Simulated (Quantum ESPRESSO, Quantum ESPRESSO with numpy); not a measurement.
# SnS2 (Berndtite-2T): band edges, effective masses and transport, part 4 of 4

How do electrons and holes move in SnS2 (Berndtite-2T)? Find the band edges, their curvature and the transport coefficients against doping.

Quantum ESPRESSO 7.5; DFT PBEsol, scalar-relativistic, plane waves, PseudoDojo norm-conserving pseudopotentials.

So far, gap on the ground-state mesh (eV): step 2 (a first look on a coarse mesh) 1.35; step 3 (ground state) 1.28.

The database entry behind the starting cell differs from later determinations by our own check (c about 0.5 % short), so it need not match the best structure at ambient conditions.

## Step 7: Effective masses

Central differences along 13 directions give the curvature at each extremum. Two step lengths are used, which the caption names.

File bands.in:

```
&CONTROL
  verbosity = 'high'
  calculation = 'bands'
  prefix      = 'x'
  outdir      = './tmp'
  pseudo_dir  = './pseudo'
/
&SYSTEM
  nbnd = 22
  ibrav       = 0
  nat         = 3
  ntyp        = 2
  ecutwfc     = 72.0
  occupations = 'fixed'
/
&ELECTRONS
  diago_full_acc = .true.
  diago_thr_init = 1.0d-9
  conv_thr         = 1.0d-12
  mixing_beta      = 0.7
  electron_maxstep = 100
/
ATOMIC_SPECIES
 Sn    118.7100  Sn.upf
 S      32.0600  S.upf
CELL_PARAMETERS angstrom
     3.639000000    0.000000000    0.000000000
    -1.819500000    3.151466000    0.000000000
     0.000000000    0.000000000    5.868000000
ATOMIC_POSITIONS crystal
 Sn     0.000000000   0.000000000   0.000000000
 S      0.333333000   0.666667000   0.250000000
 S      0.666667000   0.333333000   0.750000000
K_POINTS crystal
 265
   0.000000000  0.457765712  0.323733714 1
   0.023166594  0.446182415  0.323733714 1
   0.000000000  0.477828567  0.323733714 1
   0.000000000  0.457765712  0.361090562 1
   0.016381255  0.463761665  0.323733714 1
   0.016381255  0.435388503  0.323733714 1
   0.016381255  0.449575084  0.350148995 1
   0.016381255  0.449575084  0.297318433 1
      [... 257 more points cut here ...]
```

On the command line:

```console
OMP_NUM_THREADS=1 mpirun -n 8 pw.x -nk 8 -in bands.in > bands.out
```

Output:

```text
[banner, memory and clock lines left out]
Program PWSCF v.7.5

     Atomic positions and unit cell read from directory:
     ./tmp/x.save/

     Message from routine setup:
     using ibrav=0 with symmetry is DISCOURAGED, use correct ibrav instead

     G-vector sticks info

     bravais-lattice index     =            0
     lattice parameter (alat)  =       6.8767  a.u.
     unit-cell volume          =     454.1313 (a.u.)^3
     number of atoms/cell      =            3
     number of atomic types    =            2
     number of electrons       =        26.00
     number of Kohn-Sham states=           22
     kinetic-energy cutoff     =      72.0000  Ry
     charge density cutoff     =     288.0000  Ry
     Exchange-correlation= PBESOL
                           (   1   4  10   8   0   0   0)

     celldm(1)=   6.876713  celldm(2)=   0.000000  celldm(3)=   0.000000
     celldm(4)=   0.000000  celldm(5)=   0.000000  celldm(6)=   0.000000

     crystal axes: (cart. coord. in units of alat)
               a(1) = (   1.000000   0.000000   0.000000 )
               a(2) = (  -0.500000   0.866025   0.000000 )
               a(3) = (   0.000000   0.000000   1.612531 )

     reciprocal axes: (cart. coord. in units 2 pi/alat)
               b(1) = (  1.000000  0.577350 -0.000000 )
               b(2) = (  0.000000  1.154701  0.000000 )
               b(3) = (  0.000000 -0.000000  0.620143 )

     PseudoPot. # 1 for Sn read from file:
     ./pseudo/Sn.upf
     Pseudo is Norm-conserving + core correction, Zval = 14.0
     Using radial grid of 1628 points,  6 beta functions with:
                l(1) =   0
                l(2) =   0
                l(3) =   1
                l(4) =   1
                l(5) =   2
                l(6) =   2

     PseudoPot. # 2 for S  read from file:
     ./pseudo/S.upf
     Pseudo is Norm-conserving + core correction, Zval =  6.0
     Using radial grid of 1146 points,  6 beta functions with:
                l(1) =   0
                l(2) =   0
                l(3) =   1
                l(4) =   1
                l(5) =   2
                l(6) =   2

     atomic species   valence    mass     pseudopotential
     Sn               14.00   118.71000     Sn( 1.00)
     S                 6.00    32.06000     S ( 1.00)

     12 Sym. Ops., with inversion, found

   Cartesian axes

     site n.     atom                  positions (alat units)
         1        Sn     tau(   1) = (   0.0000000   0.0000000   0.0000000  )
         2        S      tau(   2) = (  -0.0000005   0.5773505   0.4031327  )
         3        S      tau(   3) = (   0.5000005   0.2886748   1.2093982  )

   Crystallographic axes

     site n.     atom                  positions (cryst. coord.)
         1        Sn     tau(   1) = (  0.0000000  0.0000000  0.0000000  )
         2        S      tau(   2) = (  0.3333330  0.6666670  0.2500000  )
         3        S      tau(   3) = (  0.6666670  0.3333330  0.7500000  )

     number of k points=   265
                       cart. coord. in units 2pi/alat
        k(    1) = (   0.0000000   0.5285824   0.2007612), wk =   0.0075472
        k(    2) = (   0.0231666   0.5285824   0.2007612), wk =   0.0075472
        k(    3) = (   0.0000000   0.5517490   0.2007612), wk =   0.0075472
        k(    4) = (   0.0000000   0.5285824   0.2239278), wk =   0.0075472
        k(    5) = (   0.0163813   0.5449636   0.2007612), wk =   0.0075472
        k(    6) = (   0.0163813   0.5122011   0.2007612), wk =   0.0075472
        [...]

                       cryst. coord.
        k(    1) = (   0.0000000   0.4577657   0.3237337), wk =   0.0075472
        k(    2) = (   0.0231666   0.4461824   0.3237337), wk =   0.0075472
        k(    3) = (   0.0000000   0.4778286   0.3237337), wk =   0.0075472
        k(    4) = (   0.0000000   0.4577657   0.3610906), wk =   0.0075472
        k(    5) = (   0.0163813   0.4637617   0.3237337), wk =   0.0075472
        k(    6) = (   0.0163813   0.4353885   0.3237337), wk =   0.0075472
        [...]

     Dense  grid:    37493 G-vectors     FFT dimensions: (  40,  40,  60)

     Dynamical RAM for                 wfc:       1.57 MB

     Dynamical RAM for     wfc (w. buffer):       1.57 MB

     Dynamical RAM for           str. fact:       1.14 MB

     Dynamical RAM for           local pot:       0.00 MB

     Dynamical RAM for          nlocal pot:       3.86 MB

     Dynamical RAM for                qrad:       2.73 MB

     Dynamical RAM for          rho,v,vnew:       3.91 MB

     Dynamical RAM for           G-vectors:       2.43 MB

     Dynamical RAM for          h,s,v(r/c):       0.09 MB

     Dynamical RAM for          <psi|beta>:       0.02 MB

     Dynamical RAM for                 psi:       3.15 MB

     Dynamical RAM for                hpsi:       3.15 MB

     Dynamical RAM for      wfcinit/wfcrot:       3.16 MB

     The potential is recalculated from file :
     ./tmp/x.save/charge-density

     Starting wfcs are   17 randomized atomic wfcs +    5 random wfcs

     Band Structure Calculation
     Davidson diagonalization with overlap

     Computing kpt #:     1  of    34 on this pool

     Computing kpt #:     2  of    34 on this pool

     Computing kpt #:     3  of    34 on this pool

     Computing kpt #:     4  of    34 on this pool

     Computing kpt #:     5  of    34 on this pool

     Computing kpt #:     6  of    34 on this pool

     Computing kpt #:     7  of    34 on this pool

     Computing kpt #:     8  of    34 on this pool

     Computing kpt #:     9  of    34 on this pool

     Computing kpt #:    10  of    34 on this pool

     Computing kpt #:    11  of    34 on this pool

     Computing kpt #:    12  of    34 on this pool

     Computing kpt #:    13  of    34 on this pool

     Computing kpt #:    14  of    34 on this pool

     Computing kpt #:    15  of    34 on this pool

     Computing kpt #:    16  of    34 on this pool

[...]
Computing kpt #:    27  of    34 on this pool

     Computing kpt #:    28  of    34 on this pool

     Computing kpt #:    29  of    34 on this pool

     Computing kpt #:    30  of    34 on this pool

     Computing kpt #:    31  of    34 on this pool

     Computing kpt #:    32  of    34 on this pool

     Computing kpt #:    33  of    34 on this pool

     Computing kpt #:    34  of    34 on this pool

     ethr =  1.00E-09,  avg # of iterations = 49.7

     End of band structure calculation

          k = 0.0000 0.5286 0.2008 (  4697 PWs)   bands (ev):

   -14.2814 -14.1665 -14.1629 -14.0928 -14.0926  -5.2227  -4.5610  -0.3346
     2.0024   4.2512   4.5801   5.9291   6.1549   8.0169  11.2987  12.8123
    13.0395  13.3755  16.6333  18.2509  18.8450  19.0247

          k = 0.0232 0.5286 0.2008 (  4694 PWs)   bands (ev):

   -14.2810 -14.1663 -14.1633 -14.0936 -14.0921  -5.2192  -4.5596  -0.3348
     2.0071   4.2026   4.5962   5.9050   6.1696   8.0436  11.3245  12.8150
    13.0498  13.3573  16.6379  18.2026  18.6555  19.2417

          k = 0.0000 0.5517 0.2008 (  4683 PWs)   bands (ev):

   -14.2826 -14.1669 -14.1628 -14.0920 -14.0918  -5.1649  -4.5747  -0.3644
     1.9396   4.2340   4.5592   5.9785   6.1528   8.0254  11.2667  12.6987
    13.0239  13.3631  16.7080  18.3993  18.9765  19.1183

          k = 0.0000 0.5286 0.2239 (  4694 PWs)   bands (ev):

   -14.2815 -14.1665 -14.1629 -14.0928 -14.0926  -5.2108  -4.5712  -0.3445
     1.9534   4.2681   4.6880   5.9295   6.1203   8.0282  11.3342  12.6045
    13.0337  13.4593  16.7571  18.3021  18.7233  18.9334

     [... levels at further points cut ...]
          k = 0.3031 0.5087-0.3196 (  4669 PWs)   bands (ev):

   -14.2380 -14.2065 -14.1369 -14.1206 -14.0956  -4.8114  -4.5049  -0.4348
     2.3812   2.6805   3.3217   6.2493   6.3921   9.6709  11.8763  12.1832
    13.6752  15.0724  15.7275  15.8707  16.7837  18.8016

     XML data file, pseudopotentials, collected wavefunctions
```

Run time: 43 s. Hardware: 8 MPI ranks of Arm Neoverse V2, shared host; peak memory 0.09 GiB.

This step gave:

```
gap                             : 1.271 eV
least direct gap at the extrema : 1.846 eV
```

Principal masses from central differences at 0.008 and 0.03 1/Å; none where several bands meet, where no mass tensor could be fitted or where the gap at the point is too small for a parabola; 0.04 and 0.08 1/Å away from Γ, extrapolated to zero step, since the plane-wave count jumps with k. Band extrema:

```csv
band,point,k1,k2,k3,valleys in the zone,degeneracy,E - E_VBM (eV),direct gap there (eV),m1 (m_e),m2 (m_e),m3 (m_e),DOS mass of one valley (m_e),conductivity mass (m_e),non-parabolicity (1/eV)
conduction,"(0,0.46,0.32)",0,0.4578,0.3237,6,1,1.271,1.862,0.226,0.519,0.722,0.439,0.388,-
conduction,Γ,0,0,0,1,1,1.836,1.846,0.164,0.164,0.21,0.178,0.177,-
conduction,K,0.3333,0.3333,0,2,1,1.929,3.413,0.455,1.04,1.04,0.789,0.728,-
valence,Γ-K 0.18,0.0603,0.0603,0,6,1,0,2.506,0.315,3.21,7.69,1.98,0.828,-
valence,"(0.28,0.33,-0.47)",0.2764,0.3255,-0.4722,12,1,-0.3525,3.264,0.683,7.81,62.7,6.94,1.86,-
```

Cartesian directions of the cell. Directional masses, by row:

```csv
band,point,branch from the edge,offset from the edge (eV),m along 100 (m_e),m along 010 (m_e),m along 001 (m_e),m along 110 (m_e),m along 101 (m_e),m along 011 (m_e),m along 111 (m_e)
conduction,"(0,0.46,0.32)",1,0,0.226,0.721,0.519,0.344,0.315,0.594,0.385
conduction,Γ,1,0,0.164,0.164,0.21,0.164,0.184,0.184,0.177
conduction,K,1,0,1.04,1.04,0.455,1.04,0.633,0.633,0.728
valence,Γ-K 0.18,1,0,2.29,4.32,0.339,6.37,0.976,0.505,1.11
valence,"(0.28,0.33,-0.47)",1,0,2.26,2.58,1.32,1.37,0.919,0.901,0.7
```

The refined gap is 1.271 eV, 14 meV under the value on the ground-state mesh, which misses an extremum.

## Step 8: Transport from the interpolated bands

The bands are interpolated by star functions and summed on a fine mesh. With rigid bands and one relaxation time τ, the Seebeck coefficient is free of τ and the conductivities scale with it.

This step: DFT PBEsol, scalar-relativistic, plane waves, PseudoDojo norm-conserving pseudopotentials (Quantum ESPRESSO with numpy post-processing).

This step gave:

| Property | Result |
| --- | --- |
| hole density-of-states mass at 300 K | 4.49 m_e, all valleys |
| electron density-of-states mass at 300 K | 1.52 m_e, all valleys; rough where light |
| gap used | 1.271 eV |

Rigid bands, constant relaxation time; rows that the mesh does not resolve are left out; y agrees with x. Transport, by row, the first 40 of 48 rows:

```csv
T (K),"doping (cm^-3, + holes)",mu - E_VBM (eV),S x (uV/K),S z (uV/K),sigma/tau x (1/(Ω m s)),sigma/tau z (1/(Ω m s)),kappa_e/tau x (W/(m K s)),kappa_e/tau z (W/(m K s)),S² sigma/tau x (W/(m K² s)),S² sigma/tau z (W/(m K² s)),"R_H, B along z (cm³/C)",Lorenz number (1e-8 V²/K²),conductivity mass (m_e),minority/majority carriers,mean S with tau ~ 1/DOS (uV/K)
300,-1.00e21,1.483,-48.8,-30.9,7.08e19,2.32e19,4.90e14,1.55e14,1.69e11,2.21e10,-0.00458,2.3,0.513,3.00e-26,-28.5
300,-3.00e20,1.366,-103.5,-80.2,2.26e19,1.04e19,1.46e14,6.05e13,2.43e11,6.66e10,-0.0152,2.11,0.456,8.90e-24,-63.7
300,-1.00e20,1.308,-171.7,-151.6,7.75e18,4.07e18,4.74e13,2.12e13,2.28e11,9.36e10,-0.0456,1.98,0.432,2.60e-22,-121.1
300,-3.00e19,1.265,-263.4,-245.5,2.35e18,1.30e18,1.38e13,6.38e12,1.63e11,7.81e10,-0.152,1.89,0.423,4.50e-21,-208.8
300,-1.00e19,1.233,-354.3,-337.1,7.86e17,4.39e17,4.55e12,2.12e12,9.87e10,4.99e10,-0.455,1.86,0.42,4.70e-20,-298.3
300,-3.00e18,1.2,-456.7,-439.7,2.36e17,1.33e17,1.36e12,6.35e11,4.93e10,2.56e10,-1.52,1.85,0.419,5.50e-19,-400.1
300,-1.00e18,1.171,-551,-534.1,7.88e16,4.43e16,4.53e11,2.12e11,2.39e10,1.26e10,-4.55,1.84,0.419,5.00e-18,-494.2
300,-1.00e17,1.112,-749.3,-732.4,7.88e15,4.43e15,4.52e10,2.12e10,4.42e9,2.38e9,-45.5,1.84,0.419,5.00e-16,-692.4
300,1.00e17,0.2011,882.2,826.3,9.96e14,7.20e15,6.99e9,2.65e10,7.76e8,4.92e9,53,1.47,0.919,5.00e-16,813.1
300,1.00e18,0.1415,683.9,627.9,9.97e15,7.20e16,6.99e10,2.65e11,4.66e9,2.84e10,5.31,1.47,0.92,5.00e-18,614.7
300,3.00e18,0.113,589.3,533.2,2.99e16,2.16e17,2.10e11,7.96e11,1.04e10,6.14e10,1.77,1.47,0.92,5.60e-19,520
300,1.00e19,0.0815,485.8,429.5,9.98e16,7.17e17,7.02e11,2.66e12,2.36e10,1.32e11,0.532,1.48,0.922,4.90e-20,416.3
300,3.00e19,0.0522,391.8,335,3.01e17,2.13e18,2.13e12,8.02e12,4.62e10,2.39e11,0.179,1.5,0.927,5.30e-21,321.7
300,1.00e20,0.0176,290.8,231.8,1.02e18,6.90e18,7.39e12,2.72e13,8.59e10,3.71e11,0.0551,1.57,0.946,4.20e-22,218.5
300,3.00e20,-0.021,204.7,140.4,3.18e18,1.89e19,2.46e13,8.40e13,1.33e11,3.73e11,0.0198,1.76,1,3.10e-23,126.1
300,1.00e21,-0.0866,138.5,59.1,1.24e19,4.58e19,1.05e14,2.71e14,2.37e11,1.60e11,0.00774,2.28,1.2,7.40e-25,39.2
600,-1.00e21,1.472,-92.8,-58.5,6.92e19,2.13e19,8.68e14,2.29e14,5.97e11,7.30e10,-0.00462,2.05,0.529,2.60e-13,-56.5
600,-3.00e20,1.342,-170.9,-137.3,2.20e19,8.77e18,2.53e14,8.16e13,6.41e11,1.65e11,-0.0153,1.86,0.482,1.10e-11,-122.7
600,-1.00e20,1.264,-255.5,-222.7,7.45e18,3.28e18,8.33e13,2.82e13,4.86e11,1.62e11,-0.0458,1.79,0.465,1.50e-10,-200.4
600,-3.00e19,1.193,-355.1,-323,2.25e18,1.02e18,2.48e13,8.54e12,2.84e11,1.07e11,-0.153,1.76,0.459,1.90e-9,-297.4
600,-1.00e19,1.134,-448.5,-416.6,7.52e17,3.46e17,8.26e12,2.85e12,1.51e11,6.01e10,-0.457,1.75,0.457,1.80e-8,-390
600,-3.00e18,1.071,-551.9,-520,2.26e17,1.04e17,2.48e12,8.57e11,6.87e10,2.82e10,-1.52,1.74,0.456,2.00e-7,-493
600,-1.00e18,1.014,-646.4,-614.6,7.53e16,3.48e16,8.26e11,2.86e11,3.14e10,1.31e10,-4.57,1.74,0.456,1.80e-6,-587.5
600,-1.00e17,0.895,-844.7,-812.3,7.53e15,3.48e15,8.36e10,3.18e10,5.37e9,2.30e9,-45.7,1.79,0.456,1.80e-4,-785.8
600,1.00e17,0.4504,1006,904.5,1.31e15,4.86e15,2.57e10,4.56e10,1.33e9,3.98e9,79.8,2.16,1.13,1.80e-4,876.9
600,1.00e18,0.3313,810.6,706.4,1.31e16,4.86e16,2.01e11,4.33e11,8.61e9,2.42e10,8.03,1.86,1.13,1.80e-6,682.2
600,3.00e18,0.2745,715.9,611.8,3.94e16,1.46e17,6.03e11,1.30e12,2.02e10,5.45e10,2.68,1.86,1.13,2.00e-7,587.5
600,1.00e19,0.212,612.3,508.1,1.31e17,4.84e17,2.01e12,4.33e12,4.92e10,1.25e11,0.804,1.86,1.13,1.80e-8,483.8
600,3.00e19,0.1545,518,413.8,3.95e17,1.44e18,6.04e12,1.30e13,1.06e11,2.47e11,0.268,1.87,1.14,2.00e-9,389.4
600,1.00e20,0.0899,415.6,311.3,1.33e18,4.71e18,2.03e13,4.35e13,2.30e11,4.57e11,0.081,1.9,1.15,1.70e-10,286.3
600,3.00e20,0.0266,324.6,220.7,4.12e18,1.33e19,6.16e13,1.32e14,4.34e11,6.47e11,0.0274,1.98,1.18,1.70e-11,193.9
600,1.00e21,-0.0567,231.2,134.2,1.51e19,3.64e19,2.11e14,4.42e14,8.08e11,6.55e11,0.00847,2.16,1.27,1.00e-12,101.5
900,-1.00e21,1.454,-127.3,-83.6,6.70e19,1.89e19,1.15e15,2.63e14,1.09e12,1.32e11,-0.00469,1.86,0.553,8.60e-9,-83.9
900,-3.00e20,1.303,-215.8,-174,2.11e19,7.39e18,3.40e14,8.76e13,9.83e11,2.24e11,-0.0155,1.72,0.511,2.00e-7,-164.3
900,-1.00e20,1.201,-305.2,-264.1,7.14e18,2.68e18,1.13e14,3.01e13,6.65e11,1.87e11,-0.0463,1.67,0.498,2.20e-6,-249.9
900,-3.00e19,1.101,-406.9,-366.1,2.16e18,8.31e17,3.37e13,9.18e12,3.57e11,1.11e11,-0.154,1.66,0.493,2.70e-5,-350.1
900,-1.00e19,1.014,-500.9,-459.8,7.20e17,2.80e17,1.13e13,3.29e12,1.81e11,5.91e10,-0.462,1.68,0.492,2.50e-4,-443.7
900,-3.00e18,0.9203,-603.2,-557.6,2.17e17,8.47e16,3.79e12,1.73e12,7.88e10,2.63e10,-1.53,2,0.491,0.0028,-546.4
900,-1.00e18,0.8366,-687.5,-605.3,7.42e16,2.96e16,2.35e12,2.65e12,3.50e10,1.09e10,-4.46,4.59,0.487,0.024,-635.4
900,-1.00e17,0.7159,-637.7,-84,1.74e16,1.02e16,5.39e12,6.91e12,7.06e9,71700000,-16.5,43.8,-,0.54,-684.4
```

Mean of the diagonal. Seebeck coefficient against p-type doping:

```csv
p-type doping (cm^-3),300 K (μV/K),600 K (μV/K),900 K (μV/K)
1.0e17,864,972,-106
1.0e18,665,776,699
3.0e18,571,681,727
1.0e19,467,578,639
3.0e19,373,483,546
1.0e20,271,381,443
3.0e20,183,290,351
1.0e21,112,199,254
```

Density of states against energy, zero at the valence-band maximum; read off at these points:

energy (eV), density of states (states/eV/cell) and a bar:
```
    -1.50       1.73 ########
    -1.40       1.82 #########
    -1.30       2.03 ##########
    -1.20       2.29 ###########
    -1.10       2.80 ##############
    -1.00       3.00 ###############
    -0.90       3.14 ###############
    -0.80       3.17 ###############
    -0.70       3.25 ################
    -0.60       3.73 ##################
    -0.50       4.72 #######################
    -0.40       5.50 ###########################
    -0.36       6.14 ##############################
    -0.30       3.94 ###################
    -0.20       2.23 ###########
    -0.10       1.00 #####
     0.00       0.26 #
     0.10       0.00 
     0.20       0.00 
     0.30       0.00 
     0.40       0.00 
     0.50       0.00 
     0.60       0.00 
     0.70       0.00 
     0.80       0.00 
     0.90       0.00 
     1.00       0.00 
     1.10       0.00 
     1.20       0.00 
     1.30       0.15 #
     1.40       0.41 ##
     1.50       0.53 ###
     1.60       0.66 ###
     1.70       0.74 ####
     1.80       0.88 ####
     1.90       0.89 ####
     2.00       1.36 #######
     2.10       1.52 #######
     2.20       1.44 #######
     2.30       1.41 #######
     2.40       1.55 ########
     2.50       1.46 #######
     2.60       1.78 #########
     2.70       2.30 ###########
```

The hot, lightly doped rows show conduction by both carriers. Its onset is set by the gap, which a semilocal level does not get right.

Settings: bands on 18×18×10 points, 1860 star functions (5 a point), sums on 99×99×50; no shift of the gap.

The thermal density-of-states mass of electrons, 1.5 mₑ, agrees with 1.4 mₑ from the curvature and the valley count.

## Step 9: Summary of results

| Quantity | Value |
| --- | --- |
| gap | 1.271 eV, indirect |
| valence-band maximum | Γ–K at 0.18 |
| conduction-band minimum | k = (0, 0.46, 0.32) |
| electron masses (mₑ) | 0.226, 0.519, 0.722 |
| electron valleys | 6 |
| hole masses (mₑ) | 0.315, 3.21, 7.69 |
| hole valleys | 6 |
| Seebeck coefficient at 300 K, n-type 1e19 cm⁻³ (x, y, z) | -354, -354, -337 µV/K |
| Seebeck coefficient at 300 K, p-type 1e19 cm⁻³ (x, y, z) | 486, 486, 430 µV/K |

SnS2 (Berndtite-2T) has an indirect gap of 1.27 eV at this level, from Γ–K at 0.18 to k = (0, 0.46, 0.32), with conductivity masses of 0.39 mₑ (from the curvature) for electrons and 0.83 mₑ for holes. The conduction valley is strongly anisotropic: its heaviest mass is 3.2 times its lightest. At 1e20 cm⁻³ and 300 K the power factor over τ is about equal for electrons and holes. At low doping and high temperature, carriers excited across this gap cut the Seebeck coefficient and raise the Lorenz number. Between 1e17 and 1e18 cm⁻³ the Seebeck coefficient of holes falls by 198 µV/K, the (k/e) ln 10 = 198 µV/K a decade of a non-degenerate gas. At 300 K and 1e18 cm⁻³ the holes give a Lorenz number of 1.47e-8 V²/K², against 1.86e-8 for one parabolic band: bands that are flat along one direction or narrow against kT pull it down (1.49e-8 in two dimensions). Semilocal functionals usually give gaps that are too small, and light masses that are too light along with them. Spin–orbit coupling is left out, which can shift and split bands of the heavier elements.

[Launcher and loader lines and one remark on files are left out of these logs.]

[Logs are printed without paths, hosts, clocks, repeated set-up lines and the standing remarks that a program may print on its own settings, such as how far it seeks lower states.]

[Hosts, paths, dates, database ids (printed as entryN), source tags and the programs' standing remarks are cut or masked in the printed files.]
